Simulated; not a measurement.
# CaSi3Ir: parallel and opposed starts

Does CaSi3Ir prefer parallel or opposed moments?

Program: an electronic-structure code. Level of theory: PBE; plane-wave spin-polarised DFT, collinear, default PAW files, self-consistent single point. Results are calculated unless marked as measured.

## 1. Starting point

Symmetry: I4mm, No. 107, tetragonal system. Conventional cell: a = 4.189 Å, b = 4.189 Å, c = 9.887 Å, α = 90.00°, β = 90.00°, γ = 90.00°. Nearest to Ca lie 12 Si at 3.10 to 3.31 Å and 4 Ir at 3.30 Å. Si has 1 Ir at 2.35 Å and 4 Si at 2.57 Å and 4 Ca at 3.10 Å nearest. Nearest to Si lie 2 Ir at 2.37 Å and 6 Si at 2.57 to 2.96 Å and 4 Ca at 3.17 to 3.31 Å. Ir has 5 Si at 2.35 to 2.37 Å and 4 Ca at 3.30 Å nearest. Farther neighbours are not listed.

Coordinates:

```cif
data_structure
_symmetry_space_group_name_H-M 'P 1'
_symmetry_Int_Tables_number 1
_cell_length_a 5.7628
_cell_length_b 5.7628
_cell_length_c 5.7628
_cell_angle_alpha 137.375
_cell_angle_beta 137.375
_cell_angle_gamma 61.861
_cell_volume 86.74
loop_
_atom_site_label
_atom_site_type_symbol
_atom_site_fract_x
_atom_site_fract_y
_atom_site_fract_z
_atom_site_occupancy
Ca1 Ca 0.99997 0.99997 0.00000 1
Si2 Si 0.40895 0.40895 0.00000 1
Si3 Si 0.25904 0.75904 0.50000 1
Si4 Si 0.75904 0.25904 0.50000 1
Ir5 Ir 0.64712 0.64712 0.00000 1
```

## 2. Run 1 (ferro +)

The first start has every moment pointing the same way.

input.yaml

```yaml
crystal:
  lattice:
    - [-2.0945033, 2.0945033, 4.94328244]
    - [2.0945033, -2.0945033, 4.94328244]
    - [2.0945033, 2.0945033, -4.94328244]
  atoms:
    - { symbol: Ca, position: [0.99997465, 0.99997465, 0.0] }
    - { symbol: Si, position: [0.40895194, 0.40895194, 0.0] }
    - { symbol: Si, position: [0.25904259, 0.75904259, 0.5] }
    - { symbol: Si, position: [0.75904259, 0.25904259, 0.5] }
    - { symbol: Ir, position: [0.64711824, 0.64711824, 0.0], spin: 1.0 }
magnetization:
  spin_polarized: true
kpoints:
  mp_grid: { grid: [12, 12, 12] }
hamiltonian:
  xc: pbe
scf:
  occupations: { method: fermi_dirac, width: 0.1 }
  lower_state_search: "off"
checkpoint:
  write: ground.run
  compress: false
  write_wavefunctions: false
  write_every: 100000
```

Started as:

```bash
$ dft run input.yaml --threads 4 --pin off --max-ram 8192MiB --backend cpu --events-out ev --progress --plain --runs-dir out
```

Numbers of over 12 decimals in the logs are rounded to 6 here.

The log of the run:

```text
Engine: dft, aarch64-unknown-linux-gnu
Pseudopotentials: kind: paw
Pseudopotential: Ca, paw, valence charge 10, recommended cutoff 420 eV (normal), Ca.paw
Pseudopotential: Si, paw, valence charge 4, recommended cutoff 420 eV (normal), Si.paw
Pseudopotential: Ir, paw, valence charge 17, recommended cutoff 420 eV (normal), Ir.paw
Functional definition: PBE
  parameter kappa = 0.804
  parameter beta = 0.066725
  exchange = pbe_x(kappa = kappa, mu = beta*pi^2/3)
  correlation = pbe_c(beta = beta)
Crystal: 5 atoms, lattice volume = 86.744 Å³
Basis set: ecut = 420 eV, 1661 PW (Γ)
Bands: 25, of which v1, the nominal top of the filled ones, is band 20 counted from 1 (19 counted from 0)
Symmetry: 8 space group operations
Space group: I4mm (ITA 107), of the structure as read, at distance tolerance 4.4e-5 Å
Magnetic group: BNS 107.227 (UNI 887), of the structure as read, at distance tolerance 4.4e-5 Å
k-points: 163 of 1728 (time reversal used)
Non-local potential: Ca, projectors of the file, l = 0: 3, l = 1: 2, l = 2: 2
Non-local potential: Si, projectors of the file, l = 0: 2, l = 1: 2, l = 2: 2
Non-local potential: Ir, projectors of the file, l = 0: 3, l = 1: 2, l = 2: 2, l = 3: 1
PAW form: soft (Blöchl's): semilocal exchange-correlation on the pseudo side does not see the compensation charge
PAW one-centre angular grid: Ca, 110 points (default); XC on 64 Gauss nodes
PAW one-centre angular grid: Si, 110 points (default); XC on 64 Gauss nodes
PAW one-centre angular grid: Ir, 590 points (default); XC on 64 Gauss nodes
Initial density: superposition of atomic densities (chi_scale 0.1, normalization cell, long waves kept (reshape's long-wave potential 0.00 eV rms))
Starting moments: Σ|m| = 1 μB on 1 of 5 sites
Initial wavefunctions: pseudopotential atomic-orbital guess
Functional: x = pbe(κ = 0.804, μ = 0.219515), c = pbe(β = 0.066725)
SCF iter   1: F=—  HF=-15664.771765 eV  |F-HF|=—  |Δ(HF+E_count)|=         —  Δρ=6.04e-2 (↑6.04e-2 ↓2.95e-2)  dr2=1.20e1  dr2_m=3.23e-1  M=0.181 μB ∫|m|=0.291 μB  β_m=0.30  ethr=3.10e-3  ⟨swp⟩=7.6  Hψ=44880  notcnv=0
preconditioner: auto → Kerker (q_TF=auto, 2.388 Å⁻¹)  [metal: Δε(μ)=0.007 eV  Ē_g=6.437 eV  σ=0.100 eV  W_gap=0.02  n_scr=14 (ndim 8)  ℏωp=19.1 eV  f_vac=0.000  D(μ)=2.03/eV (n_scr^D=10)]
spin=Collinear: Kerker preconditioning applied to the charge; magnetization (m = ρ↑ − ρ↓) channel mixes plain (no charge-response kernel on spin).
SCF iter   2: F=—  HF=-15663.134165 eV  |F-HF|=—  |Δ(HF+E_count)|=    1.64e0  Δρ=2.96e-2 (↑2.96e-2 ↓1.61e-2)  dr2=1.93e0  dr2_m=1.93e-1  M=0.106 μB ∫|m|=0.194 μB  β_m=0.30  ethr=3.10e-3  ⟨swp⟩=3.6  Hψ=19639  notcnv=0
SCF iter   3: F=—  HF=-15662.836775 eV  |F-HF|=—  |Δ(HF+E_count)|=   2.97e-1  Δρ=1.53e-2 (↑1.42e-2 ↓1.53e-2)  dr2=4.48e-1  dr2_m=1.11e-1  M=0.071 μB ∫|m|=0.139 μB  β_m=0.30  ethr=3.10e-3  ⟨swp⟩=3.1  Hψ=13570  notcnv=0
SCF iter   4: F=—  HF=-15662.747821 eV  |F-HF|=—  |Δ(HF+E_count)|=   8.90e-2  Δρ=1.06e-2 (↑7.68e-3 ↓1.06e-2)  dr2=3.17e-2  dr2_m=6.12e-2  M=0.053 μB ∫|m|=0.108 μB  β_m=0.30  ethr=1.15e-3  ⟨swp⟩=3.3  Hψ=18970  notcnv=0  defer=4
SCF iter   5: F=—  HF=-15662.750372 eV  |F-HF|=—  |Δ(HF+E_count)|=   2.55e-3  Δρ=6.84e-3 (↑6.84e-3 ↓6.64e-3)  dr2=8.34e-3  dr2_m=3.40e-2  M=0.040 μB ∫|m|=0.087 μB  β_m=0.30  ethr=8.12e-5  ⟨swp⟩=2.5  Hψ=13158  notcnv=0  defer=3
SCF iter   6: F=—  HF=-15662.754448 eV  |F-HF|=—  |Δ(HF+E_count)|=   4.08e-3  Δρ=5.15e-3 (↑5.15e-3 ↓4.69e-3)  dr2=1.30e-3  dr2_m=1.91e-2  M=0.030 μB ∫|m|=0.068 μB  β_m=0.30  ethr=2.14e-5  ⟨swp⟩=2.0  Hψ=14756  notcnv=0  defer=3
SCF iter   7: F=—  HF=-15662.757033 eV  |F-HF|=—  |Δ(HF+E_count)|=   2.58e-3  Δρ=3.73e-3 (↑3.65e-3 ↓3.73e-3)  dr2=3.31e-4  dr2_m=1.08e-2  M=0.022 μB ∫|m|=0.054 μB  β_m=0.30  ethr=3.34e-6  ⟨swp⟩=2.0  Hψ=12695  notcnv=0  defer=3
Mixer restart at iter 7: flushing history
spin-set hold released at iteration 7 (site moments contracting): the magnetisation degrees of freedom join the quasi-Newton model from the next iteration; the mixer history was flushed
SCF iter   8: F=—  HF=-15662.758675 eV  |F-HF|=—  |Δ(HF+E_count)|=   1.64e-3  Δρ=2.80e-3 (↑2.76e-3 ↓2.80e-3)  dr2=2.17e-4  dr2_m=6.08e-3  M=0.016 μB ∫|m|=0.043 μB  β_m=0.65  ethr=8.49e-7  ⟨swp⟩=2.0  Hψ=10494  notcnv=0  defer=3
SCF iter   9: F=—  HF=-15662.760995 eV  |F-HF|=—  |Δ(HF+E_count)|=   2.32e-3  Δρ=1.36e-4 (↑1.18e-4 ↓1.36e-4)  dr2=1.87e-5  dr2_m=1.08e-5  M=-0.000 μB ∫|m|=0.005 μB  β_m=0.82  ethr=5.57e-7  ⟨swp⟩=3.1  Hψ=16699  notcnv=0  defer=3
SCF iter  10: F=—  HF=-15662.761016 eV  |F-HF|=—  |Δ(HF+E_count)|=   2.10e-5  Δρ=5.71e-5 (↑5.71e-5 ↓3.91e-5)  dr2=7.41e-6  dr2_m=1.13e-6  M=-0.000 μB ∫|m|=0.002 μB  β_m=0.91  ethr=4.81e-8  ⟨swp⟩=2.1  Hψ=12224  notcnv=0  defer=3
SCF iter  11: F=—  HF=-15662.761019 eV  |F-HF|=—  |Δ(HF+E_count)|=   2.08e-6  Δρ=2.91e-5 (↑2.27e-5 ↓2.91e-5)  dr2=4.23e-6  dr2_m=2.88e-8  M=-0.000 μB ∫|m|=0.000 μB  β_m=0.81  ethr=1.90e-8  ⟨swp⟩=2.5  Hψ=13392  notcnv=0  defer=3
SCF iter  12: F=—  HF=-15662.761018 eV  |F-HF|=—  |Δ(HF+E_count)|=   5.30e-7  Δρ=7.68e-6 (↑6.07e-6 ↓7.68e-6)  dr2=2.16e-7  dr2_m=1.84e-8  M=-0.000 μB ∫|m|=0.000 μB  β_m=0.91  ethr=1.09e-8  ⟨swp⟩=2.2  Hψ=11704  notcnv=0  defer=3
iter 13 did not close the SCF: its close was put off for a magnetic moment that had not settled (scf_convergence_deferred on its scf_iter line)
SCF iter  13: F=-15662.761018 eV  HF=-15662.761018 eV  |F-HF|=2.36e-10  |Δ(HF+E_count)|=  7.89e-10  Δρ=1.68e-6 (↑1.68e-6 ↓1.65e-6)  dr2=5.63e-9  dr2_m=1.62e-9  M=0.000 μB ∫|m|=0.000 μB  β_m=0.93  ethr=2.56e-10  ⟨swp⟩=2.0  Hψ=15178  notcnv=0
iter 14 did not close the SCF: its close was put off for a magnetic moment that had not settled (scf_convergence_deferred on its scf_iter line)
SCF iter  14: F=-15662.761018 eV  HF=-15662.761018 eV  |F-HF|=1.29e-10  |Δ(HF+E_count)|=   2.79e-9  Δρ=3.49e-7 (↑3.49e-7 ↓2.73e-7)  dr2=1.01e-10  dr2_m=5.61e-11  M=0.000 μB ∫|m|=0.000 μB  β_m=0.97  ethr=1.44e-11  ⟨swp⟩=1.0  Hψ=22906  notcnv=0
SCF iter  15: F=-15662.761018 eV  HF=-15662.761018 eV  |F-HF|=7.28e-12  |Δ(HF+E_count)|=  1.78e-10  Δρ=6.30e-8 (↑6.30e-8 ↓5.18e-8)  dr2=1.33e-11  dr2_m=6.13e-13  M=0.000 μB ∫|m|=0.000 μB  ethr=1.00e-12  ⟨swp⟩=1.0  Hψ=21358  notcnv=0
WARN: the starting moments were not kept: the SCF closed with an absolute magnetisation of 1.4e-6 μB, where they sum to 1 μB in size (1 site). That is at most 0.1 of that sum. Measured as dr2_m measures the in/out step, that magnetisation stands 1.0e-13 eV from none, at or under the dr2_threshold of 1.0e-7 eV: it is no larger than a step whose dr2_m would equal this threshold. The system may hold no moment; this SCF  [...]
SCF 1 converged in 15 iterations: F = -15662.761018 eV  dr2 = 1.33e-11
  greatest PAW one-centre occupation: 1.000 electrons in one spin orbital (limit 2), on the Ir atom at site 4 (counted from 0), in its partial waves of l = 0
SCF converged after 15 iterations
Magnetization: 0.0000 μB (19.5000 up, 19.5000 down)
Absolute magnetization: 0.0000 μB (∫|ρ↑−ρ↓|, with the PAW one-centre terms)
Spin contamination: 0.0000 ħ² per cell (⟨S²⟩ above its minimum at these occupations)
Per-site moments (μB) at R_I (Å): [(7.278107612823146e-8, 1.277000), (1.9098205552666227e-7, 0.971292), (-9.945854601926873e-8, 0.977145), (-9.945854590976087e-8, 0.977145), (8.416867081705081e-8, 0.971292)]
Free energy (F): -15662.761018 eV
Harris-Foulkes:  -15662.761018 eV  (|F-HF|=7.28e-12)
Internal energy: -15662.701434 eV  (E = F + TS)
E sigma→0 (E₀):  -15662.731226 eV
Entropy (-TS):   -0.059584 eV (-11.917 meV/atom)
Fermi energy:    11.578556 eV
--- Per-component energies (eV) ---
  E_band       = -338.659634
  E_kinetic    = 1028.847335
  E_local      = -2936.490721  (includes V_loc(G=0)·N_el)
  E_nonlocal   = 212.404654
  E_hartree    = 1138.746058
  E_xc         = -574.934138
  E_vxc        = -617.123271  (∫ρ·V_xc dr)
  E_paw        = -11619.682727  (= ΣΔE_a)
  E_vpaw       = -303.789975  (= ΣTr[D̂ρ^β])
  E_aug_tail   = 0.000078  (compensation charges beyond the density's cutoff)
  E_ewald      = -2911.591972
  E_smearing   = -0.059584  (= −TS)
  E_closure    = -0.000000  (closes the sum)
  Σ components = -15662.761018   (vs F -15662.761018, Δ=0.00e0)
```

It took 27 s on 4 threads of Arm Neoverse V2, shared host; peak memory 0.76 GiB; 1.8 min of CPU time.

The site moment vanishes on all atoms.

The run ends non-magnetic by the rule used here (no moment over 0.15 μB; the largest is 0.000).

## 3. Start 2: antiferro q=(0,0,1/2) +−

Wavevectors q are in fractions of the reciprocal vectors of the first cell as typed.

Now an order with opposed moments, at the same cutoff and smearing.

This order needs a doubled cell of 10 atoms.

input.yaml, the sections that differ from step 2:

```yaml
crystal:
  lattice:
    - [-2.0945033, 2.0945033, 4.94328244]
    - [2.0945033, -2.0945033, 4.94328244]
    - [4.1890066, 4.1890066, -9.88656488]
  atoms:
    - { symbol: Ca, position: [0.99997465, 0.99997465, 0.0] }
    - { symbol: Ca, position: [0.99997465, 0.99997465, 0.5] }
    - { symbol: Si, position: [0.40895194, 0.40895194, 0.0] }
    - { symbol: Si, position: [0.40895194, 0.40895194, 0.5] }
    - { symbol: Si, position: [0.25904259, 0.75904259, 0.25] }
    - { symbol: Si, position: [0.25904259, 0.75904259, 0.75] }
    - { symbol: Si, position: [0.75904259, 0.25904259, 0.25] }
    - { symbol: Si, position: [0.75904259, 0.25904259, 0.75] }
    - { symbol: Ir, position: [0.64711824, 0.64711824, 0.0], spin: 1.0 }
    - { symbol: Ir, position: [0.64711824, 0.64711824, 0.5], spin: -1.0 }
kpoints:
  mp_grid: { grid: [12, 12, 6] }
# magnetization, hamiltonian, scf, checkpoint: as in step 2
```

The log of the run:

```text
[...]
Crystal: 10 atoms, lattice volume = 173.487 Å³
Basis set: ecut = 420 eV, 3387 PW (Γ)
Bands: 50, of which v1, the nominal top of the filled ones, is band 39 counted from 1 (38 counted from 0)
Symmetry: 4 space group operations
[...]
k-points: 154 of 864 (time reversal used)
[...]
Starting moments: Σ|m| = 2 μB on 2 of 10 sites
Starting magnetic order: antiferromagnet; a translation exchanges its spin sublattices: spin-degenerate at every k-point
[...]
SCF iter   1: F=—  HF=-31329.541362 eV  |F-HF|=—  |Δ(HF+E_count)|=         —  Δρ=4.76e-2 (↑4.76e-2 ↓4.76e-2)  dr2=2.42e1  dr2_m=6.51e-1  M=0.000 μB ∫|m|=0.556 μB  β_m=0.30  ethr=3.10e-3  ⟨swp⟩=9.4  Hψ=37774  notcnv=0  defer=5
[...]
SCF iter  15: F=-31325.522036 eV  HF=-31325.522036 eV  |F-HF|=1.82e-11  |Δ(HF+E_count)|=  5.86e-10  Δρ=5.75e-8 (↑5.75e-8 ↓5.75e-8)  dr2=2.23e-11  dr2_m=1.92e-12  M=0.000 μB ∫|m|=0.000 μB  ethr=1.00e-12  ⟨swp⟩=1.0  Hψ=19338  notcnv=0
[...]
SCF 1 converged in 15 iterations: F = -31325.522036 eV  dr2 = 2.23e-11
[...]
SCF converged after 15 iterations
Magnetization: 0.0000 μB (39.0000 up, 39.0000 down)
Absolute magnetization: 0.0000 μB (∫|ρ↑−ρ↓|, with the PAW one-centre terms)
[...]
Per-site moments (μB) at R_I (Å): [(1.1630741957264066e-7, 1.277000), (-1.163074195726407e-7, 1.277000), (-3.692108195821318e-8, 0.971292), (3.692108195821318e-8, 0.971292), (-4.721350955462766e-18, 0.977145), (4.721362211685891e-18, 0.977145), (-1.4616448589437103e-18, 0.977145), (1.4616538825319119e-18, 0.977145), (-1.877792562680344e-7, 0.971292), (1.877792562680344e-7, 0.971292)]
Free energy (F): -31325.522036 eV
[...]
Internal energy: -31325.402867 eV  (E = F + TS)
E sigma→0 (E₀):  -31325.462452 eV
Entropy (-TS):   -0.119169 eV (-11.917 meV/atom)
Fermi energy:    11.578556 eV
[...]
```

Run time: 41 s. Hardware: 4 threads; peak memory 1.6 GiB.

The site moment vanishes on all atoms.

The run ends non-magnetic by the rule used here (no moment over 0.15 μB; the largest is 0.000).

## 4. Summary of results

```
lowest state found        : non-magnetic
starts that kept a moment : 0 of 2
```

In words: None of the 2 starts keeps a moment, so these runs find no magnetism at this level; orders in larger cells may still exist. The runs' energies spread over under 0.001 meV an atom.

What this leaves open: Only free energies at a smearing of 0.1 eV are compared; with states at the Fermi level the differences shift at zero width. Only 1 distinct collinear end states were compared; further patterns, canted and longer-period orders are not in the ranking. The cell is a computed entry of a database, at its computed volume; whether it is the phase that this substance takes at low temperature was not checked, so the results belong to this structure alone. The program's own search for lower states was off in the run that this rests on.

[Logs and program files are shortened in this print: banners, set-up blocks, solver, clock and traceback lines can be left out without a mark of their own.]

[Logs are printed without paths, hosts, clocks, repeated set-up lines and the standing remarks that a program may print on its own settings, such as how far it seeks lower states.]

[Hosts, paths, dates, database ids (printed as entryN), source tags and the programs' standing remarks are cut or masked in the printed files.]

[Where a cell is said to come from a database of computed structures, the database is the Materials Project.]
